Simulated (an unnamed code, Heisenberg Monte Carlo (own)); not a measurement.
# From J_ij to an ordering temperature, by hand: YCo2

Given the computed couplings of YCo2, work out by hand what they imply, and check the program's own numbers.

Main program and level: unnamed code; LDA; plane-wave spin-polarised DFT, collinear, default PAW files, exchange couplings from one run's states.

In doubt: couplings from runs with rigid moments are approximate, which bears on exchange couplings and what follows from them.

## 1. The structure

It takes space group Fd-3m (No. 227, cubic). Conventional cell: a = 7.215 Å, b = 7.215 Å, c = 7.215 Å, α = 90.00°, β = 90.00°, γ = 90.00°. Nearest to Y lie 12 Co at 2.99 Å and 4 Y at 3.12 Å. Nearest to Co lie 6 Co at 2.55 Å and 6 Y at 2.99 Å. Farther neighbours are not listed.

## 2. Given

input.yaml reads:

```yaml
crystal:
  lattice:
    - [0.0, 3.6075, 3.6075]
    - [3.6075, 0.0, 3.6075]
    - [3.6075, 3.6075, 0.0]
  atoms:
    - { symbol: "Y", position: [0.0, 0.0, 0.0] }
    - { symbol: "Y", position: [0.25, 0.25, 0.25] }
    - { symbol: Co, position: [0.625, 0.625, 0.625], spin: 1.1 }
    - { symbol: Co, position: [0.125, 0.625, 0.625], spin: 1.1 }
    - { symbol: Co, position: [0.625, 0.625, 0.125], spin: 1.1 }
    - { symbol: Co, position: [0.625, 0.125, 0.625], spin: 1.1 }
magnetization:
  spin_polarized: true
kpoints:
  mp_grid: { grid: [8, 8, 8] }
  band_path:
    path:
      - [0.0, 0.0, 0.0]
      - [0.5, 0.0, 0.5]
      - [0.625, 0.25, 0.625]
      - [0.375, 0.375, 0.75]
      - [0.0, 0.0, 0.0]
      - [0.5, 0.5, 0.5]
      - [0.5, 0.25, 0.75]
    npoints: 11
hamiltonian:
  xc: lda
scf:
  occupations: { method: fermi_dirac, width: 0.05 }
  lower_state_search: "off"
output:
  write_bands: true
  eigenstates:
    nscf_kmesh: { grid: [8, 8, 8] }
    top_band: c90
    exchange_couplings: { magnetic: [{ species: Co }] }
checkpoint:
  read: ground.run
```

On the command line:

```console
$ dft run input.yaml --threads 4 --pin off --max-ram 8192MiB --backend cpu --events-out ev --progress --plain --runs-dir out
```

Numbers of over 12 decimals in the logs are rounded to 6 here.

Log:

```text
[...]
k-point 0 ↑: bands = [... 41 lower, 13.8162, 14.1268, 14.1268, 14.7934, 14.7934, 14.7934, 15.0198, 15.0198, ... 8 higher]
  k-point 1 ↑: bands = [... 41 lower, 13.8100, 14.2125, 14.2125, 14.6882, 14.7507, 14.7507, 14.7934, 15.1929, ... 8 higher]
  k-point 2 ↑: bands = [... 41 lower, 13.8139, 13.8139, 14.0340, 14.0340, 14.7932, 15.1035, 15.2750, 15.2750, ... 8 higher]
  k-point 28 ↓: bands = [... 41 lower, 14.2458, 14.5626, 14.5626, 15.1581, 15.1581, 15.6365, 15.6365, 16.8567, ... 8 higher]
[key lines of the parts left out:]
SCF converged after 3 iterations
Magnetization: 3.5912 μB (46.7956 up, 43.2044 down)
Free energy (F): -27743.167905 eV
Fermi energy:    14.836896 eV
```

Run time: 9.6 min. Hardware: 4 threads of Arm Neoverse V1, shared host; peak memory 1.9 GiB; 38 min of CPU time.

This run about the ferromagnetic state, at constrained moments, gave the couplings below. The convention is E = −Σ J_ij e_i·e_j over ordered pairs of unit vectors, so every pair counts twice and J > 0 favours parallel moments. The Co atoms that carry the moments see the same couplings, so one of them stands for all; s is +1 for neighbours whose moment is parallel in this state and −1 for opposed ones.

```csv
distance (Å),neighbours z,s,J (meV)
2.55,6,+1,12
4.42,12,+1,0.723
5.10,6,+1,0.135
5.10,6,+1,-0.367
5.70,12,+1,-0.0595
6.75,24,+1,-0.226
```

Shells beyond 6.75 Å are left out: from this cut on the running sum stays, over the next shells, within 2.5 % of the sum out to 7.7 Å, so closeness to the program's value is partly built in; the exercise shows the formula.

## 3. The molecular field

In mean field each spin sees h = 2 J₀ m along its own direction, with J₀ = Σ z s J (the 2 comes from counting each pair twice). For classical unit spins m = coth x − 1/x with x = h/k_BT, which is x/3 for small x, so order sets in at k_BT = 2 J₀/3.

| distance (Å) | z × s × J | term (meV) | running J₀ (meV) | 2 J₀/3k_B (K) |
| --- | --- | --- | --- | --- |
| 2.55 | 6 × (+1) × (12) | 72 | 72 | 557 |
| 4.42 | 12 × (+1) × (0.723) | 8.68 | 80.7 | 624 |
| 5.10 | 6 × (+1) × (0.135) | 0.81 | 81.5 | 630 |
| 5.10 | 6 × (+1) × (-0.367) | -2.20 | 79.3 | 613 |
| 5.70 | 12 × (+1) × (-0.0595) | -0.714 | 78.6 | 608 |
| 6.75 | 24 × (+1) × (-0.226) | -5.42 | 73.1 | 566 |

With k_B = 0.08617 meV/K: T = 2 × 73.15 / (3 × 0.08617) = 566 K. The program, summing all shells, gives 567 K.

## 4. Results

```yaml
j0_from_the_table: 73.1 meV
mean_field_temperature_by_hand: 566 K
mean_field_temperature_of_the_program: 567 K
```

In words: The table gives J₀ = 73.1 meV and a mean-field temperature of 566 K, 0.21 % from the program's value. Summed by distance, the neighbours at 2.55 Å support the order most, with 72 meV. The negative terms, 3 of 6, work against the order and lower J₀ by 8.34 meV together. Fluctuations lower the estimate: 307 K by Tyablikov, 343 K by Monte Carlo (own code), smoothed heat-capacity peak and 374 K by its susceptibility peak, against 567 K in mean field.

Caveats: Couplings at another state differ pair by pair by 39 % of their summed size (both at rigid moments); this tests the other formula, not the couplings tabled. In sibling runs with other settings (the kind of rotation; 1 of 1 at rigid moments) this order has 470 K in mean field. This exercise is set only for crystals whose listed pairs give the program's mean-field value within 4 %, so that agreement is no test of the method. Temperatures are for classical spins of fixed length. Moments collapsed or turned in other starts, so a Heisenberg model is a rough guide here. The cell is a database entry; whether it is the phase that this substance takes at low temperature was not checked, so the results belong to this structure alone. The program's own search for lower states was off in the run that this rests on.

[Logs and program files are shortened in this print: banners, set-up blocks, solver, clock and traceback lines can be left out without a mark of their own.]

[Logs are printed without paths, hosts, clocks, repeated set-up lines and the standing remarks that a program may print on its own settings, such as how far it seeks lower states.]

[Hosts, paths, dates, database ids (printed as entryN), source tags and the programs' standing remarks are cut or masked in the printed files.]

[Where a cell is said to come from a database of computed structures, the database is the Materials Project.]
